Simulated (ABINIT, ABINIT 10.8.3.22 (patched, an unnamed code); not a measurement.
# BN (R3m): G0W0 on several meshes in ABINIT

Wanted: mesh dependence and cost of G0W0 for BN (R3m).

Program: ABINIT 10.8.3.22 (patched build). Level of theory: LDA and many-body steps on it, plane waves. Results are calculated unless marked as measured.

## 1. The starting structure

It takes space group R3m (No. 160, trigonal). Conventional cell: a = 2.502 Å, b = 2.502 Å, c = 10.119 Å, α = 90.00°, β = 90.00°, γ = 120.00°. Nearest to B lie 3 N at 1.44 Å. N has 3 B at 1.44 Å nearest. Farther neighbours and most contacts between anions are not listed.

The cell and positions are those that the Materials Project relaxed with its own functionals (PBE, PBE+U or r2SCAN), kept fixed. This is not the form that BN usually takes at ambient conditions.

## 2. Empty states on the mesh, 6×6×6 mesh, 37 bands

This step: ABINIT 10.8.3.22 (patched build); DFT, LDA, plane waves, norm-conserving pseudopotentials.

The sums over transitions need many empty states on a uniform mesh; this step solves for them.

run.abi

```
acell 3*1.0 Angstrom
rprim 
  1.251121783212 0.722335498301 3.372934403305
  -1.251121783212 0.722335498301 3.372934403305
  -0.000000000000 -1.444670996678 3.372934403289
ntypat 2
znucl 5 7
natom 2
typat 1 2
xred 
  0.999671200000 0.999671200000 0.999671200000
  0.332761800000 0.332761800000 0.332761800000
pp_dirpath "pseudos"
pseudos "B.upf, N.upf"
ecut 36
ngkpt 6 6 6
nshiftk 1
shiftk 0 0 0
kptopt 1
chksymbreak 0
iscf -2
irdden 1
istwfk *1
nband 37
nbdbuf 4
tolwfr 1e-09
nstep 60
prtvol 0
indata_prefix "in"
outdata_prefix "out"
tmpdata_prefix "tmp"
```

Started as:

```sh
> abinit run.abi > log
```

Numbers of over 12 decimals in the logs are rounded to 6 here.

Output:

```text
.Version 10.8.3.22 of ABINIT. v10.8.2 released Aug 2026.

 Symmetries : space group R3 m (#160); Bravais hR (rhombohedral)
[... echo of the input left out ...]
== DATASET  1 ==================================================================
-   mpi_nproc: 1, omp_nthreads: -1 (-1 if OMP is not activated)

--- !DatasetInfo
iteration_state: {dtset: 1, }
dimensions: {natom: 2, nkpt: 32, mband: 37, nsppol: 1, nspinor: 1, nspden: 1, mpw: 1289, }
cutoff_energies: {ecut:  36.0, pawecutdg:  -1.0, }
[...]
1.55141    1.61221    1.61221    1.64861    1.70875    1.70875    1.86646    1.94488
   1.94488    2.17092    2.18200    2.18200    2.24248    2.32036    2.32036    2.83445
   2.83445    2.91807    3.03925    3.13722    3.25098
 prteigrs : prtvol=0 or 1, do not print more k-points.

== END DATASET(S) ==============================================================
================================================================================

 -outvars: echo values of variables after computation  --------
            nband          37
             nkpt          32
          spgroup         160
 [... the other variables as echoed above ...]

 Calculation completed.
```

Elapsed: 35 s, on 1 MPI rank of Arm Neoverse V1, shared host; peak memory 0.08 GiB.

This step gave:

- gap: 4.132 eV
- k of the valence top: -0.3333, 0.3333, 0
- k of the conduction bottom: 0.5, 0.5, 0
- least direct gap: 4.588 eV
- k points computed: 32
- lowest point of the top converged band, above the valence top: 68.0565 eV

On this mesh the gap is 4.132 eV.

The density comes from a self-consistent run that is not shown.

## 3. Screening, 6×6×6 mesh, 16 bands, screening to 114.3 eV

The RPA dielectric matrix is built and inverted for each q.

This step: RPA screening on LDA, plane waves, norm-conserving pseudopotentials.

run.abi: that of step 2 with these lines changed.

```diff
@@ -20,10 +20,11 @@
 chksymbreak 0
-iscf -2
-irdden 1
 istwfk *1
-nband 37
-nbdbuf 4
-tolwfr 1e-09
-nstep 60
-prtvol 0
+occopt 1
+irdwfk 1
+optdriver 3
+nband 16
+ecuteps 4.2
+inclvkb 2
+awtr 1
+symchi 1
 indata_prefix "in"
```

Started as:

```sh
> abinit run.abi > log
```

Output:

```text
.Version 10.8.3.22 of ABINIT. v10.8.2 released Aug 2026.

 Symmetries : space group R3 m (#160); Bravais hR (rhombohedral)
[... echo of the input left out ...]
== DATASET  1 ==================================================================
-   mpi_nproc: 1, omp_nthreads: -1 (-1 if OMP is not activated)

--- !DatasetInfo
iteration_state: {dtset: 1, }
dimensions: {natom: 2, nkpt: 32, mband: 16, nsppol: 1, nspinor: 1, nspden: 1, mpw: 1289, }
cutoff_energies: {ecut:  36.0, pawecutdg:  -1.0, }
electrons: {nelect:   8.00000000E+00, charge:   0.00000000E+00, occopt:   1.00000000E+00, tsmear:   1.00000000E-02, }

 SCREENING: Calculation of the susceptibility and dielectric matrices

 Based on a program developped by R.W. Godby, V. Olevano, G. Onida, and L. Reining.
 Incorporated in ABINIT by V. Olevano, G.-M. Rignanese, and M. Torrent.
.Using double precision arithmetic ; gwpc =  8

[... cell and pseudopotentials left out ...]
--------------------------------------------------------------------------------

 ==== K-mesh for the wavefunctions ====
 Number of points in the irreducible wedge :    32
[... list of points left out ...]
 Together with  6 symmetry operations and time-reversal symmetry
 yields   216 points in the full Brillouin Zone.

 ==== Q-mesh for the screening function ====
 Number of points in the irreducible wedge :    32
[... list of points left out ...]
 Together with  6 symmetry operations and time-reversal symmetry
 yields   216 points in the full Brillouin Zone.

 setmesh: FFT mesh size selected  =    25x   25x   25
          total number of points  =        15625

 vcoul_init : cutoff-mode = AUXILIARY_FUNCTION
 q-points for optical limit:   1
     1)      0.000010    0.000020    0.000030

- screening: taking advantage of time-reversal symmetry
- Maximum band index for partially occupied states nbvw = 4
- Remaining bands to be divided among processors   nbcw = 12
- Number of bands treated by each node ~12

 Number of electrons calculated from density =    8.0000; Expected =    8.0000
 average of density, n =  0.064818
 r_s =    1.5443
 omega_plasma =   24.5586 [eV]

 calculating chi0 at frequencies [eV] :
  1    0.000000E+00    0.000000E+00
  2    0.000000E+00    2.455859E+01

--------------------------------------------------------------------------------
  q-point number  1        q = ( 0.000000, 0.000000, 0.000000) [r.l.u.]
--------------------------------------------------------------------------------
[... chi0 elements left out ...]
 For q-point:  0.000010 0.000020 0.000030
  dielectric constant =   3.8726
  dielectric constant without local fields =   4.2028

  Average fulfillment of the sum rule on Im[epsilon] for q-point    1 :     34.86  [%]
[... wings left out ...]
  q-point number  2        q = ( 0.166667, 0.000000, 0.000000) [r.l.u.]
--------------------------------------------------------------------------------
[... chi0 elements left out ...]
  Average fulfillment of the sum rule on Im[epsilon] for q-point    2 :     73.99  [%]

 [... 30 further q-points ...]
```

Run time: 41 s. Hardware: 1 MPI rank; peak memory 0.2 GiB.

Numbers from this step:

```
ε∞ with local fields, on this mesh, along the program's q direction : 3.873
the same without local fields                                       : 4.203
plasma frequency                                                    : 24.56 eV
plane waves in the screening matrix                                 : 53
```

Local fields lower ε∞ by 8 %.

## 4. 6×6×6

The self-energy is evaluated for the states that the input lists, and the levels follow from it, in one-shot runs by the linearised quasiparticle equation.

This step: G0W0 on LDA, plane waves, norm-conserving pseudopotentials.

run.abi: that of step 3 with these lines changed.

```diff
@@ -23,8 +23,19 @@
 irdwfk 1
-optdriver 3
+optdriver 4
 nband 16
+gwcalctyp 0
+ecutsigx 36
+symsigma 1
+nkptgw 3
+kptgw 
+  -0.3333333333 0.3333333333 0.0000000000
+  0.5000000000 0.5000000000 0.0000000000
+  0.0000000000 0.0000000000 0.0000000000
+bdgw 
+  3 6
+  3 6
+  3 7
 ecuteps 4.2
-inclvkb 2
-awtr 1
-symchi 1
+irdscr 1
+ppmodel 1
 indata_prefix "in"
```

Started as:

```sh
> abinit run.abi > log
```

Output:

```text
.Version 10.8.3.22 of ABINIT. v10.8.2 released Aug 2026.

 Symmetries : space group R3 m (#160); Bravais hR (rhombohedral)
[... echo of the input left out ...]
== DATASET  1 ==================================================================
-   mpi_nproc: 1, omp_nthreads: -1 (-1 if OMP is not activated)

--- !DatasetInfo
iteration_state: {dtset: 1, }
dimensions: {natom: 2, nkpt: 32, mband: 16, nsppol: 1, nspinor: 1, nspden: 1, mpw: 1289, }
cutoff_energies: {ecut:  36.0, pawecutdg:  -1.0, }
electrons: {nelect:   8.00000000E+00, charge:   0.00000000E+00, occopt:   1.00000000E+00, tsmear:   1.00000000E-02, }

 SIGMA: Calculation of the GW corrections

 Based on a program developped by R.W. Godby, V. Olevano, G. Onida, and L. Reining.
 Incorporated in ABINIT by V. Olevano, G.-M. Rignanese, and M. Torrent.
.Using double precision arithmetic ; gwpc =  8

[... cell and pseudopotentials left out ...]
--------------------------------------------------------------------------------

 ==== K-mesh for the wavefunctions ====
 Number of points in the irreducible wedge :    32
[... list of points left out ...]
 Together with  6 symmetry operations and time-reversal symmetry
 yields   216 points in the full Brillouin Zone.

 ==== Q-mesh for screening function ====
 Number of points in the irreducible wedge :    32
[... list of points left out ...]
 Together with  6 symmetry operations and time-reversal symmetry
 yields   216 points in the full Brillouin Zone.

 vcoul_init : cutoff-mode = AUXILIARY_FUNCTION
 q-points for optical limit:   1
     1)      0.000010    0.000020    0.000030
 setmesh: FFT mesh size selected  =    40x   40x   40
          total number of points  =        64000

 Number of electrons calculated from density =    8.0000; Expected =    8.0000
 average of density, n =  0.064818
 r_s =    1.5443
 omega_plasma =   24.5586 [eV]

 === KS Band Gaps ===
  >>>> For spin  1
   Minimum direct gap =   4.5877 [eV], located at k-point      :  -0.3333  0.3333  0.0000
   Fundamental gap    =   4.1319 [eV], Top of valence bands at :  -0.3333  0.3333  0.0000
                                       Bottom of conduction at :   0.5000  0.5000  0.0000
 SIGMA fundamental parameters:
 PLASMON POLE MODEL  1
 number of plane-waves for SigmaX                 1259
 number of plane-waves for SigmaC and W             53
 number of plane-waves for wavefunctions          1259
 number of bands                                    16
 number of independent spin polarizations            1
 number of spinorial components                      1
 number of k-points in IBZ                          32
 number of q-points in IBZ                          32
 number of symmetry operations                       6
 number of k-points in BZ                          216
 number of q-points in BZ                          216
 number of frequencies for dSigma/dE                 9
 frequency step for dSigma/dE [eV]                0.25
 number of omega for Sigma on real axis              0
 max omega for Sigma on real axis  [eV]           0.00
 zcut for avoiding poles [eV]                     0.10

 EPSILON^-1 parameters (SCR file):
 dimension of the eps^-1 matrix on file             53
 dimension of the eps^-1 matrix used                53
 number of plane-waves for wavefunctions          1259
 number of bands                                    16
 number of q-points in IBZ                          32
 number of frequencies                               2
 number of real frequencies                          1
 number of imag frequencies                          1

 matrix elements of self-energy operator (all in [eV])

 Perturbative Calculation

--- !SelfEnergy_ee
iteration_state: {dtset: 1, }
kpoint     : [  -0.333,    0.333,    0.000, ]
spin       : 1
KS_gap     :    4.588
QP_gap     :    6.328
Delta_QP_KS:    1.740
data: !SigmaeeData |
     Band     E0 <VxcDFT>   SigX SigC(E0)      Z dSigC/dE  Sig(E)    E-E0       E
        3  -4.648 -15.963 -22.788   5.109   0.776  -0.289 -17.294  -1.331  -5.979
        4   2.395 -16.410 -19.886   3.147   0.806  -0.241 -16.675  -0.266   2.129
        5   6.983 -11.164  -5.695  -3.694   0.831  -0.204  -9.689   1.474   8.457
        6  14.468  -9.591  -3.736  -4.024   0.839  -0.192  -8.055   1.536  16.004

--- !SelfEnergy_ee
iteration_state: {dtset: 1, }
kpoint     : [   0.500,    0.500,    0.000, ]
spin       : 1
KS_gap     :    5.326
QP_gap     :    7.204
Delta_QP_KS:    1.878
data: !SigmaeeData |
     Band     E0 <VxcDFT>   SigX SigC(E0)      Z dSigC/dE  Sig(E)    E-E0       E
        3  -1.762 -17.243 -22.808   4.590   0.796  -0.256 -18.019  -0.776  -2.538
        4   1.201 -15.176 -19.036   3.254   0.805  -0.242 -15.664  -0.488   0.713
[...]
--- !SelfEnergy_ee
iteration_state: {dtset: 1, }
kpoint     : [   0.000,    0.000,    0.000, ]
spin       : 1
KS_gap     :    6.183
QP_gap     :    7.653
Delta_QP_KS:    1.470
data: !SigmaeeData |
     Band     E0 <VxcDFT>   SigX SigC(E0)      Z dSigC/dE  Sig(E)    E-E0       E
[...]
5   7.279  -8.999  -4.376  -3.485   0.852  -0.173  -8.029   0.971   8.249
        6  14.067 -14.384  -7.395  -3.878   0.835  -0.198 -11.787   2.597  16.664
        7  14.067 -14.384  -7.395  -3.878   0.835  -0.198 -11.787   2.597  16.664

== END DATASET(S) ==============================================================
================================================================================

 -outvars: echo values of variables after computation  --------
           etotal      0.0000000000E+00
            nband          16
             nkpt          32
          spgroup         160
 [... the other variables as echoed above ...]

 Calculation completed.
```

Wall time 8.5 s (1 MPI rank); peak memory 0.26 GiB.

Numbers from this step:

| Property | Result |
| --- | --- |
| G0W0 gap on the points computed | 5.788 eV |
| starting gap on the mesh | 4.132 eV |
| k of the valence top | -0.3333, 0.3333, 0 |
| k of the conduction bottom | 0.5, 0.5, 0 |
| Z at the valence top | 0.806 |
| Z at the conduction bottom | 0.838 |
| least direct G0W0 gap on the computed points | 6.328 eV |

The gap on the mesh goes from 4.13 eV to 5.79 eV, a correction of +1.66 eV.

## 5. Empty states on the mesh, 4×4×4 mesh, 20 bands

This step: DFT, LDA, plane waves, norm-conserving pseudopotentials.

run.abi

```
acell 3*1.0 Angstrom
rprim 
  1.251121783212 0.722335498301 3.372934403305
  -1.251121783212 0.722335498301 3.372934403305
  -0.000000000000 -1.444670996678 3.372934403289
ntypat 2
znucl 5 7
natom 2
typat 1 2
xred 
  0.999671200000 0.999671200000 0.999671200000
  0.332761800000 0.332761800000 0.332761800000
pp_dirpath "pseudos"
pseudos "B.upf, N.upf"
ecut 36
ngkpt 4 4 4
nshiftk 1
shiftk 0 0 0
kptopt 1
chksymbreak 0
iscf -2
irdden 1
istwfk *1
nband 20
nbdbuf 4
tolwfr 1e-09
nstep 60
prtvol 0
indata_prefix "in"
outdata_prefix "out"
tmpdata_prefix "tmp"
```

Started as:

```sh
> abinit run.abi > log
```

Output:

```text
.Version 10.8.3.22 of ABINIT. v10.8.2 released Aug 2026.

 Symmetries : space group R3 m (#160); Bravais hR (rhombohedral)
[... echo of the input left out ...]
== DATASET  1 ==================================================================
-   mpi_nproc: 1, omp_nthreads: -1 (-1 if OMP is not activated)

--- !DatasetInfo
iteration_state: {dtset: 1, }
dimensions: {natom: 2, nkpt: 13, mband: 20, nsppol: 1, nspinor: 1, nspden: 1, mpw: 1285, }
cutoff_energies: {ecut:  36.0, pawecutdg:  -1.0, }
[...]
-0.55710   -0.06641    0.04027    0.04027    0.26749    0.51694    0.51694    0.56392
   0.63331    1.03164    1.09647    1.15891    1.15891    1.24824    1.24824    1.41701
   1.55141    1.61222    1.61227    1.64872
 prteigrs : prtvol=0 or 1, do not print more k-points.

== END DATASET(S) ==============================================================
================================================================================

 -outvars: echo values of variables after computation  --------
            nband          20
             nkpt          13
          spgroup         160
 [... the other variables as echoed above ...]

 Calculation completed.
```

Elapsed: 7.7 s, on 1 MPI rank; peak memory 0.06 GiB.

This step gave:

| Quantity | Value |
| --- | --- |
| gap | 4.679 eV |
| k of the valence top | -0.25, 0.25, 0 |
| k of the conduction bottom | 0.5, 0.5, 0 |
| least direct gap | 5.326 eV |
| k points computed | 13 |
| lowest point of the top converged band, above the valence top | 34.25 eV |

On this mesh the gap is 4.679 eV.

## 6. Screening, 4×4×4 mesh, 16 bands, screening to 114.3 eV

This step: RPA screening on LDA, plane waves, norm-conserving pseudopotentials.

run.abi: that of step 5 with these lines changed.

```diff
@@ -20,10 +20,11 @@
 chksymbreak 0
-iscf -2
-irdden 1
 istwfk *1
-nband 20
-nbdbuf 4
-tolwfr 1e-09
-nstep 60
-prtvol 0
+occopt 1
+irdwfk 1
+optdriver 3
+nband 16
+ecuteps 4.2
+inclvkb 2
+awtr 1
+symchi 1
 indata_prefix "in"
```

Started as:

```sh
> abinit run.abi > log
```

Output:

```text
.Version 10.8.3.22 of ABINIT. v10.8.2 released Aug 2026.

 Symmetries : space group R3 m (#160); Bravais hR (rhombohedral)
[... echo of the input left out ...]
== DATASET  1 ==================================================================
-   mpi_nproc: 1, omp_nthreads: -1 (-1 if OMP is not activated)

--- !DatasetInfo
iteration_state: {dtset: 1, }
dimensions: {natom: 2, nkpt: 13, mband: 16, nsppol: 1, nspinor: 1, nspden: 1, mpw: 1285, }
cutoff_energies: {ecut:  36.0, pawecutdg:  -1.0, }
electrons: {nelect:   8.00000000E+00, charge:   0.00000000E+00, occopt:   1.00000000E+00, tsmear:   1.00000000E-02, }

 SCREENING: Calculation of the susceptibility and dielectric matrices

 Based on a program developped by R.W. Godby, V. Olevano, G. Onida, and L. Reining.
 Incorporated in ABINIT by V. Olevano, G.-M. Rignanese, and M. Torrent.
.Using double precision arithmetic ; gwpc =  8

[... cell and pseudopotentials left out ...]
--------------------------------------------------------------------------------

 ==== K-mesh for the wavefunctions ====
 Number of points in the irreducible wedge :    13
[... list of points left out ...]
 Together with  6 symmetry operations and time-reversal symmetry
 yields    64 points in the full Brillouin Zone.

 ==== Q-mesh for the screening function ====
 Number of points in the irreducible wedge :    13
[... list of points left out ...]
 Together with  6 symmetry operations and time-reversal symmetry
 yields    64 points in the full Brillouin Zone.

 setmesh: FFT mesh size selected  =    25x   25x   25
          total number of points  =        15625

 vcoul_init : cutoff-mode = AUXILIARY_FUNCTION
 q-points for optical limit:   1
     1)      0.000010    0.000020    0.000030

- screening: taking advantage of time-reversal symmetry
- Maximum band index for partially occupied states nbvw = 4
- Remaining bands to be divided among processors   nbcw = 12
- Number of bands treated by each node ~12

 Number of electrons calculated from density =    8.0000; Expected =    8.0000
 average of density, n =  0.064818
 r_s =    1.5443
 omega_plasma =   24.5586 [eV]

 calculating chi0 at frequencies [eV] :
  1    0.000000E+00    0.000000E+00
  2    0.000000E+00    2.455859E+01

--------------------------------------------------------------------------------
  q-point number  1        q = ( 0.000000, 0.000000, 0.000000) [r.l.u.]
--------------------------------------------------------------------------------
[... chi0 elements left out ...]
 For q-point:  0.000010 0.000020 0.000030
  dielectric constant =   3.8575
  dielectric constant without local fields =   4.1798

  Average fulfillment of the sum rule on Im[epsilon] for q-point    1 :     34.92  [%]
[... wings left out ...]
  q-point number  2        q = ( 0.250000, 0.000000, 0.000000) [r.l.u.]
--------------------------------------------------------------------------------
[... chi0 elements left out ...]
  Average fulfillment of the sum rule on Im[epsilon] for q-point    2 :     66.33  [%]

 [... 11 further q-points ...]
```

Run time: 6.3 s. Hardware: 1 MPI rank; peak memory 0.11 GiB.

This step gave:

* ε∞ with local fields, on this mesh, along the program's q direction: 3.857
* the same without local fields: 4.180
* plasma frequency: 24.56 eV
* plane waves in the screening matrix: 53

[end of part 1 of 2]

[Paths, hosts, dates, memory and timing lines, banners, echoed tables and standing remarks are left out of the program output.]

[Logs are printed without paths, hosts, clocks, repeated set-up lines and the standing remarks that a program may print on its own settings, such as how far it seeks lower states.]

[Runs of the session that timed out or met a known fault of the program may be left out.]

[Hosts, paths, dates, database ids (printed as entryN), source tags and the programs' standing remarks are cut or masked in the printed files.]

[G0W0 gaps are taken among the corrected bands and points alone; a level outside them can change the order at an edge.]

[Where the unnamed code stands beside ABINIT at settings called matched, ABINIT's density can come from a denser mesh and the files from another edition; pairs whose starting gaps differed by over 0.03 eV were left out, so agreement reads better than it is.]
